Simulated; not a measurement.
## Magnetic state of CrPdO2 from several starts

Wanted: the moments of CrPdO2 and the energy of each order that was tried.

Main program and level: unnamed code; PBEsol with U = 3.5 eV on Cr d; plane-wave spin-polarised DFT, collinear, PAW, self-consistent single point; PAW set soft_1.

Experimental background.

“Magnetic structure of the conductive triangular-lattice antiferromagnet PdCrO2” (2014, arxiv:1403.2804) reports for PdCrO2, delafossite, by single-crystal neutron diffraction, magnetic refinement (NaCl-flux-grown single crystal, zero field, 2 K): moment (ordered moment per Cr, 120-degree structure models (3) and (4)) 2.2 μB [model-dependent refined moment; no uncertainty given; coplanar and non-coplanar models …].

Most raw output is cut from this account.

## 1. The starting structure

The structure is trigonal, space group R-3m (No. 166). Conventional cell: a = 2.944 Å, b = 2.944 Å, c = 18.058 Å, α = 90.00°, β = 90.00°, γ = 120.00°. Nearest to Cr lie 6 O at 1.97 Å. Nearest to Pd lie 2 O at 2.01 Å. Nearest to O lie 3 Cr at 1.97 Å and 1 Pd at 2.01 Å. Farther neighbours and most contacts between anions are not listed.

As a file:

```cif
data_structure
_symmetry_space_group_name_H-M 'R-3m:H'
_symmetry_Int_Tables_number 166
_cell_length_a 2.9441
_cell_length_b 2.9441
_cell_length_c 18.0582
_cell_angle_alpha 90.000
_cell_angle_beta 90.000
_cell_angle_gamma 120.000
_cell_volume 135.55
loop_
_atom_site_label
_atom_site_type_symbol
_atom_site_symmetry_multiplicity
_atom_site_Wyckoff_symbol
_atom_site_fract_x
_atom_site_fract_y
_atom_site_fract_z
_atom_site_occupancy
Cr1 Cr 3 b 0.33333 0.66667 0.16667 1
Pd1 Pd 3 a 0.00000 0.00000 0.00000 1
O1 O 6 c 0.66667 0.33333 0.22201 1
```

## 2. Order 1, typed as ferro +

The first start has every moment pointing the same way.

input.yaml

```yaml
crystal:
  lattice:
    - [1.4720562901, 0.8498920953, 6.0193976397]
    - [-1.4720562901, 0.8498920953, 6.0193976397]
    - [0.0, -1.6997841907, 6.0193976397]
  atoms:
    - { symbol: Cr, position: [0.5, 0.5, 0.5], spin: 3.0 }
    - { symbol: Pd, position: [0.0, 0.0, 0.0] }
    - { symbol: O, position: [0.88867409, 0.88867409, 0.88867409] }
    - { symbol: O, position: [0.11132591, 0.11132591, 0.11132591] }
magnetization:
  spin_polarized: true
kpoints:
  mp_grid: { grid: [10, 10, 10] }
hamiltonian:
  xc: pbesol
  hubbard:
    sites: [{ species: Cr, l: d, u_eff: 3.5 }]
    projectors: ortho-atomic
  pseudopotentials: { kind: paw, paw: { folder: soft_1 }, xc_functional: pbe }
scf:
  occupations: { method: fermi_dirac, width: 0.05 }
checkpoint:
  write: ground.run
  compress: false
  write_wavefunctions: false
  write_every: 100000
```

Started as:

```bash
$ dft run input.yaml --threads 4 --pin off --max-ram 8192MiB --backend cpu --events-out ev --progress --plain --runs-dir out
```

It took 4.3 s on 4 threads of Intel Xeon Platinum 8488C (Sapphire Rapids), shared host; peak memory 0.59 GiB; 13 s of CPU time.

Site moment by atom:

| atom | site moment (μB) |
| --- | --- |
| Cr1 | 2.45 |
| Pd2 | -0.06 |
| O3 | -0.04 |
| O4 | -0.04 |

The run ends ferromagnetic, with moments up to 2.45 μB.

## 3. Order 2, typed as antiferro q=(0,1/2,1/2) +−

Wavevectors q are in fractions of the reciprocal vectors of the first cell as typed.

Now an order with opposed moments, at the same cutoff and smearing.

To compare like with like, the orbital state of the lowest run so far is carried over.

The cell is doubled to 8 atoms to hold this order.

input.yaml

```yaml
crystal:
  lattice:
    - [1.4720562901, 0.8498920953, 6.0193976397]
    - [-2.9441125802, 1.6997841906, 12.0387952794]
    - [-1.4720562901, -0.8498920954, 12.0387952794]
  atoms:
    - { symbol: Cr, position: [0.5, 0.0, 0.5], spin: 3.0 }
    - { symbol: Cr, position: [0.5, 0.5, 0.5], spin: -3.0 }
    - { symbol: Pd, position: [0.0, 0.0, 0.0] }
    - { symbol: Pd, position: [0.0, 0.5, 0.0] }
    - { symbol: O, position: [0.88867409, 0.0, 0.88867409] }
    - { symbol: O, position: [0.88867409, 0.5, 0.88867409] }
    - { symbol: O, position: [0.11132591, 0.0, 0.11132591] }
    - { symbol: O, position: [0.11132591, 0.5, 0.11132591] }
magnetization:
  spin_polarized: true
kpoints:
  mp_grid: { grid: [10, 5, 10] }
hamiltonian:
  xc: pbesol
  hubbard:
    occupation_matrices:
      a0_more:
        matrix:
          - [0.9806, 0.0, 0.0, 0.0, 0.0]
          - [0.0, 0.582, 0.0, 0.0, -0.2942]
          - [0.0, 0.0, 0.582, -0.2942, 0.0]
          - [0.0, 0.0, -0.2942, 0.7626, 0.0]
          - [0.0, -0.2942, 0.0, 0.0, 0.7626]
      a0_less:
        matrix:
          - [0.0799, 0.0, 0.0, 0.0, 0.0]
          - [0.0, 0.1858, 0.0, 0.0, 0.0763]
          - [0.0, 0.0, 0.1858, 0.0763, 0.0]
          - [0.0, 0.0, 0.0763, 0.1504, 0.0]
          - [0.0, 0.0763, 0.0, 0.0, 0.1504]
    sites:
      - { site: 0, l: d, u_eff: 3.5, starting_ns: [{ spin: up, occupation_matrix: a0_more }, { spin: down, occupation_matrix: a0_less }] }
      - { site: 1, l: d, u_eff: 3.5, starting_ns: [{ spin: up, occupation_matrix: a0_less }, { spin: down, occupation_matrix: a0_more }] }
    projectors: ortho-atomic
  pseudopotentials: { kind: paw, paw: { folder: soft_1 }, xc_functional: pbe }
scf:
  occupations: { method: fermi_dirac, width: 0.05 }
  lower_state_search: "off"
checkpoint:
  write: ground.run
  compress: false
  write_wavefunctions: false
  write_every: 100000
```

The job ended after 9.7 s (4 threads; peak memory 1.4 GiB; 37 s of CPU time).

Site moment by atom:

| atom | site moment (μB) |
| --- | --- |
| Cr1 | 2.41 |
| Cr2 | -2.41 |
| Pd3 | 0.00 |
| Pd4 | 0.00 |
| O5 | 0.01 |
| O6 | -0.01 |
| O7 | 0.01 |
| O8 | -0.01 |

The run ends antiferromagnetic, with moments up to 2.41 μB, 1.06 meV an atom above the first run in free energy.

## 4. Run 3 (antiferro q=(1/2,1/2,1/2) +−)

A self-consistent run from these starting moments shows which magnetic state they lead to.

To compare like with like, the orbital state of the lowest run so far is carried over.

This order needs a doubled cell of 8 atoms.

This run holds the same structure in another cell (a 6.255 → 12.510 Å, b 12.510 → 12.158 Å, α 13.6 → 13.9°, β 23.8 → 13.6°, γ 27.2 → 13.6°).

input.yaml, the sections that differ from step 3:

```yaml
crystal:
  lattice:
    - [2.9441125802, 1.6997841906, 12.0387952794]
    - [0.0, 1.6997841906, 12.0387952794]
    - [1.4720562901, -0.8498920954, 12.0387952794]
  atoms:
    - { symbol: Cr, position: [0.75, 0.5, 0.5], spin: 3.0 }
    - { symbol: Cr, position: [0.25, 0.5, 0.5], spin: -3.0 }
    - { symbol: Pd, position: [0.0, 0.0, 0.0] }
    - { symbol: Pd, position: [0.5, 0.0, 0.0] }
    - { symbol: O, position: [0.555662955, 0.88867409, 0.88867409] }
    - { symbol: O, position: [0.055662955, 0.88867409, 0.88867409] }
    - { symbol: O, position: [0.944337045, 0.11132591, 0.11132591] }
    - { symbol: O, position: [0.444337045, 0.11132591, 0.11132591] }
kpoints:
  mp_grid: { grid: [5, 10, 10] }
# magnetization, hamiltonian, scf, checkpoint: as in step 3
```

Run time: 5.4 s. Hardware: 4 threads; peak memory 0.81 GiB.

Site moment by atom:

| atom | site moment (μB) |
| --- | --- |
| Cr1 | 2.44 |
| Cr2 | -2.44 |
| Pd3 | 0.00 |
| Pd4 | 0.00 |
| O5 | 0.05 |
| O6 | -0.05 |
| O7 | 0.05 |
| O8 | -0.05 |

The run ends antiferromagnetic, with moments up to 2.44 μB, 0.589 meV an atom above the first run in free energy.

## 5. Order 4, typed as antiferro q=(0,0,1/2) +−

The density is converged from the given moments; the state reached depends on that start.

To compare like with like, the orbital state of the lowest run so far is carried over.

The cell is doubled to 8 atoms to hold this order.

This run holds the same structure in another cell (a 12.510 → 6.255 Å, b 12.158 → 6.255 Å, c 12.158 → 12.510 Å, α 13.9 → 27.2°, β 13.6 → 27.2°, γ 13.6 → 27.2°).

input.yaml, the sections that differ from step 4:

```yaml
crystal:
  lattice:
    - [1.4720562901, 0.8498920953, 6.0193976397]
    - [-1.4720562901, 0.8498920953, 6.0193976397]
    - [0.0, -3.3995683814, 12.0387952794]
  atoms:
    - { symbol: Cr, position: [0.5, 0.5, 0.25], spin: 3.0 }
    - { symbol: Cr, position: [0.5, 0.5, 0.75], spin: -3.0 }
    - { symbol: Pd, position: [0.0, 0.0, 0.0] }
    - { symbol: Pd, position: [0.0, 0.0, 0.5] }
    - { symbol: O, position: [0.88867409, 0.88867409, 0.444337045] }
    - { symbol: O, position: [0.88867409, 0.88867409, 0.944337045] }
    - { symbol: O, position: [0.11132591, 0.11132591, 0.055662955] }
    - { symbol: O, position: [0.11132591, 0.11132591, 0.555662955] }
kpoints:
  mp_grid: { grid: [10, 10, 5] }
# magnetization, hamiltonian, scf, checkpoint: as in step 4
```

Wall time 9.4 s (4 threads); peak memory 1.3 GiB.

The run ends antiferromagnetic, with moments up to 2.41 μB, 0.539 meV an atom above the first run in free energy.

## 6. Ranking

Lowest of the starts tried; no proof of the ground state. Ranking, by row:

| typed order | final state | order kept | energy over the lowest (meV an atom) | energy (meV a magnetic atom) | largest moment (μB) | net moment (μB a cell) | atoms |
| --- | --- | --- | --- | --- | --- | --- | --- |
| ferro + | ferromagnetic | yes | 0 | 0 | 2.445 | 2.864 | 4 |
| antiferro q=(0,0,1/2) +- | antiferromagnetic | yes | 0.539 | 2.157 | 2.409 | 0 | 8 |
| antiferro q=(1/2,1/2,1/2) +- | antiferromagnetic | yes | 0.589 | 2.357 | 2.441 | 0 | 8 |
| antiferro q=(0,1/2,1/2) +- | antiferromagnetic | yes | 1.06 | 4.239 | 2.412 | 0 | 8 |

## 7. Check by the couplings

Couplings from a run on the lowest state (constrained moments), for some of the shells:

| pair | distance (Å) | mean J (meV) | range within the shell (meV) |
| --- | --- | --- | --- |
| Cr–Cr | 2.94 | 0.124 | 0 |
| Cr–Cr | 5.10 | 0.0556 | 0 |
| Cr–Cr | 5.89 | -0.0513 | 0 |
| Cr–Cr | 6.25 | 0.145 | 0 |
| Cr–Cr | 6.91 | -0.156 | 0 |
| Cr–Cr | 7.51 | 0.0316 | 0 |
| Cr–Cr | 7.79 | 0.0305 | 0 |
| Cr–Cr | 8.59 | -0.0288 | 0 |
| Cr–Cr | 9.55 | 0.0167 | 0 |
| Cr–Cr | 10.62 | 0.0302 | 0 |

With E = −Σ J e·e over ordered pairs, summed pair by pair out to 11.78 Å, the orders cost (meV a magnetic atom):

| typed order | self-consistent | from the couplings |
| --- | --- | --- |
| ferro + | 0.0 | 0.0 |
| antiferro q=(0,0,1/2) +- | 2.2 | 1.4 |
| antiferro q=(1/2,1/2,1/2) +- | 2.4 | 0.5 |
| antiferro q=(0,1/2,1/2) +- | 4.2 | 3.8 |

## 8. Outcome

| Property | Result |
| --- | --- |
| lowest state found | ferromagnetic (typed ferro +) |
| largest site moment in that state | 2.45 μB |
| net moment a cell in that state | 2.86 μB |
| next state | antiferromagnetic, 2.16 meV a magnetic atom higher |

Of the runs that finished, the ferromagnetic state from the start «ferro +» lies lowest, with moments up to 2.45 μB, 2.2 meV a magnetic atom below the next, an antiferromagnetic state. The moments on Cr change by no more than 2 % between the orders, so they keep their size. The couplings rank the orders otherwise than the self-consistent runs; why was not tested. These are free energies at a smearing of 0.05 eV.

**Limits.** Only free energies at a smearing of 0.05 eV are compared; with states at the Fermi level the differences shift at zero width. Only the starts of this study were tried; further patterns, canted and longer-period orders are not in the ranking. Computed site moments are spin alone, inside a sphere; measured ones hold the orbital part as well. The cell is a computed entry of a database, at its computed volume; whether it is the phase that this substance takes at low temperature was not checked, so the results belong to this structure alone. This state has no gap, for one spin at least. Whether the real crystal is a metal was not checked: correlation or a distortion that this level or cell lacks can open a gap in such compounds, and a U can create order in a metal.

Comparison with the measured values:

| quantity | measured | PBEsol with U = 3.5 eV on Cr d |
| --- | --- | --- |
| moment (Cr) (μB) | 2.2 | 2.45 (+11.1 %) |

Measured values from arxiv:1403.2804 (2014).

**Verdict.** The moment is off by +11.1 %. No cell relaxation is part of this session.

[Logs and program files are shortened in this print: banners, set-up blocks, solver, clock and traceback lines can be left out without a mark of their own.]

[Logs are printed without paths, hosts, clocks, repeated set-up lines and the standing remarks that a program may print on its own settings, such as how far it seeks lower states.]

[Hosts, paths, dates, database ids (printed as entryN), source tags and the programs' standing remarks are cut or masked in the printed files.]

[Where a cell is said to come from a database of computed structures, the database is the Materials Project.]
